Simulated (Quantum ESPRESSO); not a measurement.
# MgO (Periclase): potentials for phonons, part 3 of 3

Wanted: the same phonon run on MgO (Periclase) at several levels.

Quantum ESPRESSO 7.5; DFT LDA, scalar-relativistic, plane waves, PseudoDojo norm-conserving pseudopotentials.

So far, mean static dielectric tensor (ions relaxed, fixed cell): step 6 (zone-centre analysis) 9.75. The relaxed cell has a = 4.162 Å (conventional setting).

The database entry behind the starting cell differs from later determinations by our own check (about 0.1 % long), so it need not match the best structure at ambient conditions.

## (10) Zone-centre response, LDA, GBRV ultrasoft

Level of this step: DFT LDA, scalar-relativistic, plane waves, GBRV ultrasoft pseudopotentials (Quantum ESPRESSO).

It starts from a fresh copy of the ground state of step 9.

Input file ph.in:

```
phonons
&inputph
   prefix = 'x'
   outdir = './tmp'
   fildyn = 'g.dyn'
   tr2_ph = 1.0d-18
   epsil = .true.
/
0.000000000000 0.000000000000 0.000000000000
```

Command:

```sh
> OMP_NUM_THREADS=1 mpirun -n 4 ph.x -nk 4 -in ph.in > ph.out
```

The log of the run:

```text
[banners, grids, parts of the stress and lines that vanish by symmetry left out]
[banner, memory and clock lines left out]
Program PHONON v.7.5

[...]
Exchange-correlation= PZ
                           (   1   1   0   0   0   0   0)
[...]
kinetic-energy cut-off    =      45.0000  Ry
     charge density cut-off    =     270.0000  Ry
     convergence threshold     =      1.0E-18
[...]
Exchange-correlation= PZ
                           (   1   1   0   0   0   0   0)
[...]
q = (   0.0000000   0.0000000   0.0000000 )
     49 Sym.Ops. (with q -> -q+G )
     G cutoff =  211.5030  (   9185 G-vectors)     FFT grid: ( 30, 30, 30)
     G cutoff =  141.0020  (   4957 G-vectors)  smooth grid: ( 24, 24, 24)
     number of k points=    29
[...]
Mode symmetry, O_h (m-3m)  point group:
[...]
Dielectric constant
[...]
End of electric fields calculation
          Dielectric constant in cartesian axis
[...]
Ey  (        0.00000        1.97082       -0.00000 )
      Ez  (       -0.00000        0.00000        1.97082 )
           atom    2  O     Mean Z*:       -1.97173
      Ex  (       -1.97173        0.00000        0.00000 )
      Ey  (        0.00000       -1.97173        0.00000 )
      Ez  (        0.00000        0.00000       -1.97173 )
          Effective charges Sum: Mean:       -0.00091
[...]
Effective charges (d Force / dE) in cartesian axis with asr applied:
           atom    1  Mg    Mean Z*:        1.97128
[...]
atom    2  O     Mean Z*:       -1.97128
[...]
q = (    0.000000000   0.000000000   0.000000000 )
[...]
freq (    1) =      -0.212050 [THz] =      -7.073227 [cm-1]
     freq (    2) =      -0.212050 [THz] =      -7.073227 [cm-1]
     freq (    3) =      -0.212050 [THz] =      -7.073227 [cm-1]
     freq (    4) =      12.275425 [THz] =     409.464120 [cm-1]
     freq (    5) =      12.275425 [THz] =     409.464120 [cm-1]
     freq (    6) =      12.275425 [THz] =     409.464120 [cm-1]
[...]
Mode symmetry, O_h (m-3m)  point group:
     freq (   1-   3) =         -7.1  [cm-1]   --> T_1u G_15  G_4- I
     freq (   4-   6) =        409.5  [cm-1]   --> T_1u G_15  G_4- I
```

The job ended after 23 s (4 MPI ranks of Arm Neoverse V1, shared host; 92 s of CPU time).

This step gave:

```
miss of the charge sum rule                                       : 9.10e-4 e
largest acoustic frequency at the zone centre before the sum rule : -7.07 cm⁻¹
highest optical zone-centre mode (no LO-TO term)                  : 409.5 cm⁻¹
lowest optical zone-centre mode                                   : 409.5 cm⁻¹
mean high-frequency dielectric constant                           : 3.186
```

Born charge (rows field, columns displacement), before the sum rule (e), principal values of the symmetric part by kind of site:

| atom | atoms with these values | low | middle | high | mean |
| --- | --- | --- | --- | --- | --- |
| Mg1 | 1 | 1.97 | 1.97 | 1.97 | 1.97 |
| O2 | 1 | -1.97 | -1.97 | -1.97 | -1.97 |

In full for Mg1:

```
1.97 0.00 0.00
0.00 1.97 0.00
0.00 0.00 1.97
```

The acoustic modes at Γ come out as far as 7.1 cm⁻¹ from zero, where they should vanish, a small numerical error; the Born charges miss their sum rule by 9.1e-4 e, which is good.

## (11) Zone-centre analysis, LDA, GBRV ultrasoft

Input file dynmat.in:

```
&input
   fildyn = 'g.dyn'
   asr = 'simple'
   fileig = 'dynmat.eig'
   lperm = .true.
/
```

Command:

```sh
> dynmat.x -in dynmat.in > dynmat.out
```

The log of the run:

```text
[banners, grids, parts of the stress and lines that vanish by symmetry left out]
[banner, memory and clock lines left out]
Program DYNMAT v.7.5

     Reading Dynamical Matrix from file g.dyn
     ...Force constants read
     ...epsilon and Z* read
     A direction for q was not specified:TO-LO splitting will be absent

     Polarizability (A^3 units)
     multiply by 0.578501 for Clausius-Mossotti correction
         3.134444    0.000000    0.000000
         0.000000    3.134444    0.000000
[...]
IR activities are in (D/A)^2/amu units

# mode   [cm-1]    [THz]      IR
    1     -0.00   -0.0000    0.0000
    2     -0.00   -0.0000    0.0000
    3      0.00    0.0000    0.0000
    4    409.52   12.2770    9.2923
    5    409.52   12.2770    9.2923
    6    409.52   12.2770    9.2923

Electronic dielectric permittivity tensor (relative, adimensional)
[...]
... with zone-center polar mode contributions
[...]
-0.000000    9.743872   -0.000000
        -0.000000   -0.000000    9.743872
```

Run time: 0.45 s. Hardware: 1 thread.

Read from the output:

```yaml
mean_static_dielectric_constant: 9.744
```

Unit eigenvectors of the mass-weighted matrix after the sum rule; no LO-TO term. Modes at Γ, with each element's share of the kinetic energy:

| mode | frequency (cm⁻¹) | symmetry | Mg % | O % |
| --- | --- | --- | --- | --- |
| 1 | 0.0 | acoustic | 60 | 40 |
| 2 | 0.0 | acoustic | 60 | 40 |
| 3 | 0.0 | acoustic | 60 | 40 |
| 4 | 409.5 | T1u | 40 | 60 |
| 5 | 409.5 | T1u | 40 | 60 |
| 6 | 409.5 | T1u | 40 | 60 |

With LDA and GBRV ultrasoft the highest optical mode lies at 410 cm⁻¹, +0.1 % from the first level, in a cell 0.1 % larger.

## (12) Modes along a direction of q (0 0 1)

Input file dynmat.in:

```
&input
   fildyn = 'g.dyn'
   asr = 'simple'
   fileig = 'dynmat.eig'
   q(1) = 0.0
   q(2) = 0.0
   q(3) = 1.0
/
```

Command:

```sh
> dynmat.x -in dynmat.in > dynmat.out
```

The log of the run:

```text
[banner, memory and clock lines left out]
Program DYNMAT v.7.5

     Reading Dynamical Matrix from file g.dyn
     ...Force constants read
     ...epsilon and Z* read

     Polarizability (A^3 units)
     multiply by 0.578501 for Clausius-Mossotti correction
         3.134444    0.000000    0.000000
         0.000000    3.134444    0.000000
         0.000000    0.000000    3.134444

     IR activities are in (D/A)^2/amu units

# mode   [cm-1]    [THz]      IR
    1     -0.00   -0.0000    0.0000
    2     -0.00   -0.0000    0.0000
    3      0.00    0.0000    0.0000
    4    409.52   12.2770    9.2923
    5    409.52   12.2770    9.2923
    6    716.19   21.4708    9.2923
```

Wall time 0.45 s (1 thread).

Read from the output:

| Quantity | Value |
| --- | --- |
| highest mode moved by the LO-TO term | 716.2 cm⁻¹ |

Zone-centre frequencies as printed; negative means imaginary. Modes:

| mode | frequency (cm⁻¹) |
| --- | --- |
| 1 | 0 |
| 2 | 0 |
| 3 | 0 |
| 4 | 409.5 |
| 5 | 409.5 |
| 6 | 716.2 |

The field moves one mode, from 410 to 716 cm⁻¹; the others stay.

## (13) The ladder

Simple sum rule. Levels:

| functional | potentials | ecutwfc (Ry) | k mesh | volume (Å³/atom) | pressure (GPa) | gap (eV) | optical mode 1 (cm⁻¹) | optical mode 2 (cm⁻¹) | optical mode 3 (cm⁻¹) | mean ε∞ | CPU time (s) |
| --- | --- | --- | --- | --- | --- | --- | --- | --- | --- | --- | --- |
| LDA | PseudoDojo norm-conserving | 84 | 8x8x8 | 9.001 | -0.07 | 5.062 | 409.2 | 409.2 | 409.2 | 3.171 | 226.1 |
| LDA | GBRV ultrasoft | 45 | 8x8x8 | 9.01 | 0.03 | 5.039 | 409.5 | 409.5 | 409.5 | 3.186 | 99.7 |

## (14) Results

```json
{"space group after relaxation": "Fm-3m", "volume per atom": "9.00 Å³", "gap on the k-mesh": "5.06 eV", "highest optical zone-centre mode (no LO-TO term)": "409.2 cm⁻¹", "highest mode moved by the LO-TO term": "717.5 cm⁻¹", "mean high-frequency dielectric constant": "3.17", "largest Born charge in size (third of the trace)": "1.97 e", "mean static dielectric constant": "9.75", "imaginary optical modes at the zone centre, first level (no q mesh in this session)": "none", "highest listed optical mode, LDA with PseudoDojo NC": "409.2 cm⁻¹", "highest listed optical mode, LDA with GBRV ultrasoft": "409.5 cm⁻¹"}
```

What this shows: Counted from their means, the levels span 0.1 % in volume and 0.1 % in the highest listed mode, with one functional throughout. Left out of this account: PBE with PseudoDojo NC, since it is gradient-corrected and no frozen-mode check or second program bears its response out. What is said of the levels holds for those shown. At the LDA level the optical modes of MgO (Periclase) at the zone centre (no LO-TO term) lie at 409 cm⁻¹. Along the directions run, the highest mode that the macroscopic field moves lies at 717 cm⁻¹. Lattice motion raises the mean dielectric constant from 3.171 to 9.751. The Born charge of O is -1.972 e against a formal charge of -2, close to the ionic value. The Lyddane-Sachs-Teller relation holds: (ωLO/ωTO)² is 3.07 and ε₀/ε∞ is 3.07. These are harmonic frequencies at zero temperature: anharmonic shifts and linewidths and thermal expansion are left out. The LDA runs differ in the fit of the correlation energy, Perdew-Zunger in some and Perdew-Wang in others.

Comparison with the measured values:

| quantity | measured | LDA PseudoDojo norm-conserving, Quantum ESPRESSO | LDA GBRV ultrasoft, Quantum ESPRESSO |
| --- | --- | --- | --- |
| lattice constant a (Å) | 4.2118 | 4.160 (-1.2 %) | 4.162 (-1.2 %) |
| ε∞ (mean of the tensor) | 2.95 | 3.17 (+7.5 %) | 3.19 (+8.0 %) |
| infrared mode, TO phonon at Gamma (T1u) (cm⁻¹) | 396.5 | 409 (+3.2 %) | 410 (+3.3 %) |

Measured values from arxiv:1807.05012 (2018) and arxiv:0704.2267 (2007).

Verdict: The lattice constant a is off by -1.2 % at LDA PseudoDojo norm-conserving, Quantum ESPRESSO: fair agreement. The ε∞ is off by +7.5 % at LDA PseudoDojo norm-conserving, Quantum ESPRESSO: fair agreement. The infrared mode is off by +3.2 % at LDA PseudoDojo norm-conserving, Quantum ESPRESSO: fair agreement. The grades are ours: good and fair within 0.7 and 1.5 % for the lattice constant a, 7 and 18 % for the ε∞ and 3 and 7 % for the infrared mode. For lattice constants and infrared mode the calculation has a static lattice, without zero-point motion or thermal expansion (measured at up to 300 K).

[Host names and launcher messages were left out of these logs when they were recorded.]

[Logs are printed without paths, hosts, clocks, repeated set-up lines and the standing remarks that a program may print on its own settings, such as how far it seeks lower states.]

[Hosts, paths, dates, database ids (printed as entryN), source tags and the programs' standing remarks are cut or masked in the printed files.]
